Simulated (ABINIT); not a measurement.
# KI (Pm-3m): changed settings of a GW run in ABINIT, part 2 of 2

Aim: change inputs of a GW run on KI (Pm-3m) and see what moves.

ABINIT 10.8.3.22 (patched build); LDA and many-body steps on it, plane waves. Known limits of the many-body steps: not at the basis limit; no spin-orbit coupling; coarse k mesh.

So far. Step 2 (Screening, 2×2×2 mesh, 34 bands, screening to 87.1 eV): Local fields lower ε∞ by 17 %. On a Γ-centred mesh this coarse the value itself is usually too large, while a short band sum pulls it down. Step 3 (Base): The gap on the mesh goes from 2.98 eV to 4.81 eV, a correction of +1.83 eV.

### Step 6. Exchange cutoff

Level of this step: G0W0 on LDA, plane waves, norm-conserving pseudopotentials (ABINIT).

run.abi

```
acell 3*1.0 Angstrom
rprim 
  4.291196660000 0.000000000000 0.000000000000
  0.000000000000 4.291196660000 0.000000000000
  0.000000000000 0.000000000000 4.291196660000
ntypat 2
znucl 19 53
natom 2
typat 1 2
xred 
  0.000000000000 0.000000000000 0.000000000000
  0.500000000000 0.500000000000 0.500000000000
pp_dirpath "pseudos"
pseudos "K.upf, I.upf"
ecut 32
ngkpt 2 2 2
nshiftk 1
shiftk 0 0 0
kptopt 1
chksymbreak 0
istwfk *1
occopt 1
irdwfk 1
optdriver 4
nband 34
gwcalctyp 0
ecutsigx 9.6
symsigma 1
nkptgw 2
kptgw 
  0.5000000000 0.5000000000 0.0000000000
  0.0000000000 0.0000000000 0.0000000000
bdgw 
  6 10
  6 11
ecuteps 3.2
irdscr 1
ppmodel 1
indata_prefix "in"
outdata_prefix "out"
tmpdata_prefix "tmp"
```

Launch:

```console
abinit run.abi > log
```

Log:

```text
.Version 10.8.3.22 of ABINIT. v10.8.2 released Aug 2026.

 Symmetries : space group Pm -3 m (#221); Bravais cP (primitive cubic)
[... echo of the input left out ...]
== DATASET  1 ==================================================================
-   mpi_nproc: 1, omp_nthreads: -1 (-1 if OMP is not activated)

--- !DatasetInfo
iteration_state: {dtset: 1, }
dimensions: {natom: 2, nkpt: 4, mband: 34, nsppol: 1, nspinor: 1, nspden: 1, mpw: 4636, }
cutoff_energies: {ecut:  32.0, pawecutdg:  -1.0, }
electrons: {nelect:   1.60000000E+01, charge:   0.00000000E+00, occopt:   1.00000000E+00, tsmear:   1.00000000E-02, }

 SIGMA: Calculation of the GW corrections

 Based on a program developped by R.W. Godby, V. Olevano, G. Onida, and L. Reining.
 Incorporated in ABINIT by V. Olevano, G.-M. Rignanese, and M. Torrent.
.Using double precision arithmetic ; gwpc =  8

[... cell and pseudopotentials left out ...]
--------------------------------------------------------------------------------

 ==== K-mesh for the wavefunctions ====
 Number of points in the irreducible wedge :     4
[... list of points left out ...]
 Together with 48 symmetry operations and time-reversal symmetry
 yields     8 points in the full Brillouin Zone.

 ==== Q-mesh for screening function ====
 Number of points in the irreducible wedge :     4
[... list of points left out ...]
 Together with 48 symmetry operations and time-reversal symmetry
 yields     8 points in the full Brillouin Zone.

 vcoul_init : cutoff-mode = AUXILIARY_FUNCTION
 q-points for optical limit:   1
     1)      0.000010    0.000020    0.000030
 setmesh: FFT mesh size selected  =    32x   32x   32
          total number of points  =        32768

 Number of electrons calculated from density =   16.0000; Expected =   16.0000
[...]
number of omega for Sigma on real axis              0
 max omega for Sigma on real axis  [eV]           0.00
 zcut for avoiding poles [eV]                     0.10

 EPSILON^-1 parameters (SCR file):
 dimension of the eps^-1 matrix on file            147
 dimension of the eps^-1 matrix used               147
 number of plane-waves for wavefunctions          4625
 number of bands                                    34
 number of q-points in IBZ                           4
 number of frequencies                               2
 number of real frequencies                          1
 number of imag frequencies                          1

 matrix elements of self-energy operator (all in [eV])

 Perturbative Calculation

--- !SelfEnergy_ee
iteration_state: {dtset: 1, }
kpoint     : [   0.500,    0.500,    0.000, ]
spin       : 1
KS_gap     :    3.663
QP_gap     :    5.476
Delta_QP_KS:    1.813
data: !SigmaeeData |
     Band     E0 <VxcDFT>   SigX SigC(E0)      Z dSigC/dE  Sig(E)    E-E0       E
        6  -0.429 -10.326 -13.509   2.258   0.803  -0.245 -11.069  -0.743  -1.171
        7  -0.429 -10.326 -13.509   2.258   0.803  -0.245 -11.069  -0.743  -1.171
        8   1.313 -11.349 -14.379   2.367   0.810  -0.235 -11.886  -0.537   0.775
[...]
--- !SelfEnergy_ee
iteration_state: {dtset: 1, }
kpoint     : [   0.000,    0.000,    0.000, ]
spin       : 1
KS_gap     :    3.352
QP_gap     :    5.235
Delta_QP_KS:    1.883
data: !SigmaeeData |
     Band     E0 <VxcDFT>   SigX SigC(E0)      Z dSigC/dE  Sig(E)    E-E0       E
[...]
10   5.876  -7.801  -3.143  -2.828   0.836  -0.196  -6.271   1.530   7.406
       11   5.876  -7.801  -3.143  -2.828   0.836  -0.196  -6.271   1.530   7.406

== END DATASET(S) ==============================================================
================================================================================

 -outvars: echo values of variables after computation  --------
           etotal      0.0000000000E+00
            nband          34
             nkpt           4
          spgroup         221
 [... the other variables as echoed above ...]

 Calculation completed.
```

Run time: 3.5 s. Hardware: 1 MPI rank of Arm Neoverse V2, shared host; peak memory 0.14 GiB.

Numbers from this step:

```
G0W0 gap on the points computed              : 4.815 eV
starting gap on the mesh                     : 2.984 eV
k of the valence top                         : 0.5, 0.5, 0
k of the conduction bottom                   : 0, 0, 0
Z at the valence top                         : 0.81
Z at the conduction bottom                   : 0.838
least direct G0W0 gap on the computed points : 5.235 eV
```

### Step 7. Broadening of the poles

run.abi, as its differences from that of step 6:

```diff
@@ -26,3 +26,3 @@
 gwcalctyp 0
-ecutsigx 9.6
+ecutsigx 32
 symsigma 1
@@ -38,2 +38,3 @@
 ppmodel 1
+zcut 0.01 eV
 indata_prefix "in"
```

Launch:

```console
abinit run.abi > log
```

Log:

```text
.Version 10.8.3.22 of ABINIT. v10.8.2 released Aug 2026.

 Symmetries : space group Pm -3 m (#221); Bravais cP (primitive cubic)
[... echo of the input left out ...]
== DATASET  1 ==================================================================
-   mpi_nproc: 1, omp_nthreads: -1 (-1 if OMP is not activated)

--- !DatasetInfo
iteration_state: {dtset: 1, }
dimensions: {natom: 2, nkpt: 4, mband: 34, nsppol: 1, nspinor: 1, nspden: 1, mpw: 4636, }
cutoff_energies: {ecut:  32.0, pawecutdg:  -1.0, }
[...]
Band     E0 <VxcDFT>   SigX SigC(E0)      Z dSigC/dE  Sig(E)    E-E0       E
[...]
10   5.876  -7.801  -3.166  -2.828   0.836  -0.196  -6.290   1.511   7.386
       11   5.876  -7.801  -3.166  -2.828   0.836  -0.196  -6.290   1.511   7.386

== END DATASET(S) ==============================================================
================================================================================

 -outvars: echo values of variables after computation  --------
           etotal      0.0000000000E+00
            nband          34
             nkpt           4
          spgroup         221
 [... the other variables as echoed above ...]

 Calculation completed.
```

It took 3.9 s on 1 MPI rank; peak memory 0.17 GiB.

Numbers from this step:

* G0W0 gap on the points computed: 4.809 eV
* starting gap on the mesh: 2.984 eV
* k of the valence top: 0.5, 0.5, 0
* k of the conduction bottom: 0, 0, 0
* least direct G0W0 gap on the computed points: 5.231 eV

Against G0W0 in ABINIT (2×2×2 mesh, 34 bands, screening to 87.1 eV, Godby-Needs plasmon pole), the gap moves by +0.000 eV.

### Step 8. Contour deformation on a plasmon-pole file

run.abi, as its differences from that of step 7:

```diff
@@ -25,3 +25,3 @@
 nband 34
-gwcalctyp 0
+gwcalctyp 2
 ecutsigx 32
@@ -37,4 +37,2 @@
 irdscr 1
-ppmodel 1
-zcut 0.01 eV
 indata_prefix "in"
```

Launch:

```console
abinit run.abi > log
```

Log:

```text
.Version 10.8.3.22 of ABINIT. v10.8.2 released Aug 2026.

 Symmetries : space group Pm -3 m (#221); Bravais cP (primitive cubic)
================================================================================
 Values of the parameters that define the memory need of the present run
     intxc =       0    ionmov =       0      iscf =       7    lmnmax =       6
     lnmax =       6     mgfft =      45  mpssoang =       3    mqgrid =    3001
     natom =       2  nloc_mem =       1    nspden =       1   nspinor =       1
    nsppol =       1      nsym =      48    n1xccc =    2501    ntypat =       2
    occopt =       1   xclevel =       1
-    mband =          34        mffmem =           1         mkmem =           4
       mpw =        4636          nfft =       91125          nkpt =           4
================================================================================
  Rough estimation (10% accuracy) of disk space for files :
================================================================================

--------------------------------------------------------------------------------
------------- Echo of variables that govern the present computation ------------
--------------------------------------------------------------------------------
 -outvars: echo values of preprocessed input variables --------
            acell      1.8897261259E+00  1.8897261259E+00  1.8897261259E+00 Bohr

             bdgw           6      10       6      11
      chksymbreak           0
             ecut      3.20000000E+01 Hartree
          ecuteps      3.20000000E+00 Hartree
         ecutsigx      3.20000000E+01 Hartree
          ecutwfn      3.20000000E+01 Hartree
-          fftalg         112
        gwcalctyp           2
           irdscr           1
[...]
1)      0.000010    0.000020    0.000030
 setmesh: FFT mesh size selected  =    45x   45x   45
          total number of points  =        91125

 Number of electrons calculated from density =   16.0000; Expected =   16.0000
 average of density, n =  0.030005
 r_s =    1.9964
 omega_plasma =   16.7090 [eV]

 === KS Band Gaps ===
  >>>> For spin  1
   Minimum direct gap =   3.3522 [eV], located at k-point      :   0.0000  0.0000  0.0000
   Fundamental gap    =   2.9838 [eV], Top of valence bands at :   0.5000  0.5000  0.0000
                                       Bottom of conduction at :   0.0000  0.0000  0.0000
 SIGMA fundamental parameters:
 CONTOUR DEFORMATION
 number of plane-waves for SigmaX                 4625
 number of plane-waves for SigmaC and W            147
 number of plane-waves for wavefunctions          4625
 number of bands                                    34
 number of independent spin polarizations            1
 number of spinorial components                      1
 number of k-points in IBZ                           4
 number of q-points in IBZ                           4
 number of symmetry operations                      48
 number of k-points in BZ                            8
 number of q-points in BZ                            8
 number of frequencies for dSigma/dE                 9
 frequency step for dSigma/dE [eV]                0.25
 number of omega for Sigma on real axis              0
 max omega for Sigma on real axis  [eV]           0.00
 zcut for avoiding poles [eV]                     0.10

 EPSILON^-1 parameters (SCR file):
 dimension of the eps^-1 matrix on file            147
 dimension of the eps^-1 matrix used               147
 number of plane-waves for wavefunctions          4625
 number of bands                                    34
 number of q-points in IBZ                           4
 number of frequencies                               2
 number of real frequencies                          1
 number of imag frequencies                          1

 matrix elements of self-energy operator (all in [eV])

 Perturbative Calculation

--- !ERROR
message: |
    Fatal error

--- from the log ---
Fatal error
```

Elapsed: 2.2 s, on 1 MPI rank; peak memory 0.17 GiB.

The run stopped with an error after 2.2 s.

The fault put into this input: contour deformation on a plasmon-pole file.

### Step 9. Point off the mesh

run.abi, as its differences from that of step 8:

```diff
@@ -25,14 +25,13 @@
 nband 34
-gwcalctyp 2
+gwcalctyp 0
 ecutsigx 32
 symsigma 1
-nkptgw 2
+nkptgw 1
 kptgw 
-  0.5000000000 0.5000000000 0.0000000000
-  0.0000000000 0.0000000000 0.0000000000
+  0.137 0.291 0
 bdgw 
-  6 10
-  6 11
+  8 9
 ecuteps 3.2
 irdscr 1
+ppmodel 1
 indata_prefix "in"
```

Launch:

```console
abinit run.abi > log
```

Log:

```text
.Version 10.8.3.22 of ABINIT. v10.8.2 released Aug 2026.

 Symmetries : space group Pm -3 m (#221); Bravais cP (primitive cubic)
================================================================================
 Values of the parameters that define the memory need of the present run
     intxc =       0    ionmov =       0      iscf =       7    lmnmax =       6
     lnmax =       6     mgfft =      45  mpssoang =       3    mqgrid =    3001
     natom =       2  nloc_mem =       1    nspden =       1   nspinor =       1
    nsppol =       1      nsym =      48    n1xccc =    2501    ntypat =       2
    occopt =       1   xclevel =       1
-    mband =          34        mffmem =           1         mkmem =           4
       mpw =        4636          nfft =       91125          nkpt =           4
================================================================================
  Rough estimation (10% accuracy) of disk space for files :
================================================================================

--------------------------------------------------------------------------------
------------- Echo of variables that govern the present computation ------------
--------------------------------------------------------------------------------
 -outvars: echo values of preprocessed input variables --------
            acell      1.8897261259E+00  1.8897261259E+00  1.8897261259E+00 Bohr

             bdgw           8       9
      chksymbreak           0
             ecut      3.20000000E+01 Hartree
          ecuteps      3.20000000E+00 Hartree
         ecutsigx      3.20000000E+01 Hartree
          ecutwfn      3.20000000E+01 Hartree
-          fftalg         112
           irdscr           1
           irdwfk           1

              ixc       -1012
[...]
R(3)=  0.0000000  0.0000000  8.1091864  G(3)=  0.0000000  0.0000000  0.1233169
 Unit cell volume ucvol=  5.3325122E+02 bohr^3
 Angles (23,13,12)=  9.00000000E+01  9.00000000E+01  9.00000000E+01 degrees

--- Pseudopotential description ------------------------------------------------
- K Generated using ONCVPSP code by D. R. Hamann
- 19.00000   9.00000  180309                  znucl, zion, pspdat
12 -1012 2 -1 2170                            pspcod,pspxc,lmax,lloc,mmax
     nproj     2     2     2
  pspatm : epsatm=    8.21740868
         --- l  ekb(1:nproj) -->
[...]
pspatm: atomic psp has been read  and splines computed

- I Generated using ONCVPSP code by D. R. Hamann
- 53.00000   7.00000  180309                  znucl, zion, pspdat
12 -1012 2 -1 1182                            pspcod,pspxc,lmax,lloc,mmax
     nproj     2     2     2
  pspatm : epsatm=   17.18700033
         --- l  ekb(1:nproj) -->
[...]
1    4.111818    0.765559
             2    4.094654    0.714134
 pspatm: atomic psp has been read  and splines computed

   4.06470544E+02                                ecore*ucvol(ha*bohr**3)
--------------------------------------------------------------------------------

 ==== K-mesh for the wavefunctions ====
 Number of points in the irreducible wedge :     4
 Reduced coordinates and weights :

     1)     0.00000000E+00  0.00000000E+00  0.00000000E+00       0.12500
     2)     5.00000000E-01  0.00000000E+00  0.00000000E+00       0.37500
     3)     5.00000000E-01  5.00000000E-01  0.00000000E+00       0.37500
     4)     5.00000000E-01  5.00000000E-01  5.00000000E-01       0.12500

 Together with 48 symmetry operations and time-reversal symmetry
 yields     8 points in the full Brillouin Zone.

--- !ERROR
message: |
    k-point [ 1.3700E-01,  2.9100E-01,  0.0000E+00]  not in the list of k points treated in the preparatory SCF run.
     Change kptgw, or shiftk of previous run.

--- from the log ---
k-point [ 1.3700E-01,  2.9100E-01,  0.0000E+00]  not in the list of k points treated in the preparatory SCF run.
     Change kptgw, or shiftk of previous run.
```

Run time: 1.2 s. Hardware: 1 MPI rank; peak memory 0.05 GiB.

The run stopped with an error after 1.2 s.

The program's words: k-point [ 1.3700E-01,  2.9100E-01,  0.0000E+00]  not in the list of k points treated in the preparatory SCF run. Change kptgw, or shiftk of previous run.

The fault put into this input: point off the mesh.

### Step 10. The runs together

Times are wall times on 1 MPI rank of Arm Neoverse V2, shared host, good to a factor of about two. A run's time includes the screening step that it read.

| run | mesh | bands | screening cutoff (eV) | DFT gap (eV) | gap on the mesh (eV) | direct (eV) | ε∞ used | time |
| --- | --- | --- | --- | --- | --- | --- | --- | --- |
| base | 2×2×2 | 34 | 87.1 | 2.984 | 4.809 | 5.231 | 4.53 | 7.4 s |
| scissors in G | 2×2×2 | 34 | 87.1 | 2.984 | 4.934 | 5.356 | 4.53 | 7.4 s |
| fewer bands in the self-energy | 2×2×2 | 14 | 87.1 | 2.984 | 4.578 | 5.006 | 4.53 | 6.4 s |
| exchange cutoff | 2×2×2 | 34 | 87.1 | 2.984 | 4.815 | 5.235 | 4.53 | 7 s |
| broadening of the poles | 2×2×2 | 34 | 87.1 | 2.984 | 4.809 | 5.231 | 4.53 | 7.4 s |

### Step 11. What came out

| Quantity | Value |
| --- | --- |
| base | 4.809 eV |
| scissors in G | 4.934 eV |
| fewer bands in the self-energy | 4.578 eV |
| exchange cutoff | 4.815 eV |
| broadening of the poles | 4.809 eV |
| known limits | not at the basis limit; no spin-orbit coupling; coarse k mesh |

Scissors in G: +0.125 eV against base (keys changed: mbpt_sciss). Fewer bands in the self-energy: −0.231 eV against base (keys changed: nband). Exchange cutoff: +0.006 eV against base (keys changed: ecutsigx). Broadening of the poles: no change against base (keys changed: zcut). Bands and cutoff are finite, so the gap is not at the basis limit. The miss can reach some tenths of an eV and take either sign; the mesh is an error of its own. In the G0W0 runs levels were corrected at 2 k points alone, so a gap called «on the mesh» is the least over those, and an edge elsewhere would be missed. The 2×2×2 mesh is coarse for this cell, which bears on the long-range parts of exchange and screening. The many-body steps are scalar-relativistic: spin-orbit coupling is not in them.

[Paths, hosts, dates, memory and timing lines, banners, echoed tables and standing remarks are left out of the program output.]

[Logs are printed without paths, hosts, clocks, repeated set-up lines and the standing remarks that a program may print on its own settings, such as how far it seeks lower states.]

[Runs of the session that timed out or met a known fault of the program may be left out.]

[Hosts, paths, dates, database ids (printed as entryN), source tags and the programs' standing remarks are cut or masked in the printed files.]

[G0W0 gaps are taken among the corrected bands and points alone; a level outside them can change the order at an edge.]

[Where the unnamed code stands beside ABINIT at settings called matched, ABINIT's density can come from a denser mesh and the files from another edition; pairs whose starting gaps differed by over 0.03 eV were left out, so agreement reads better than it is.]
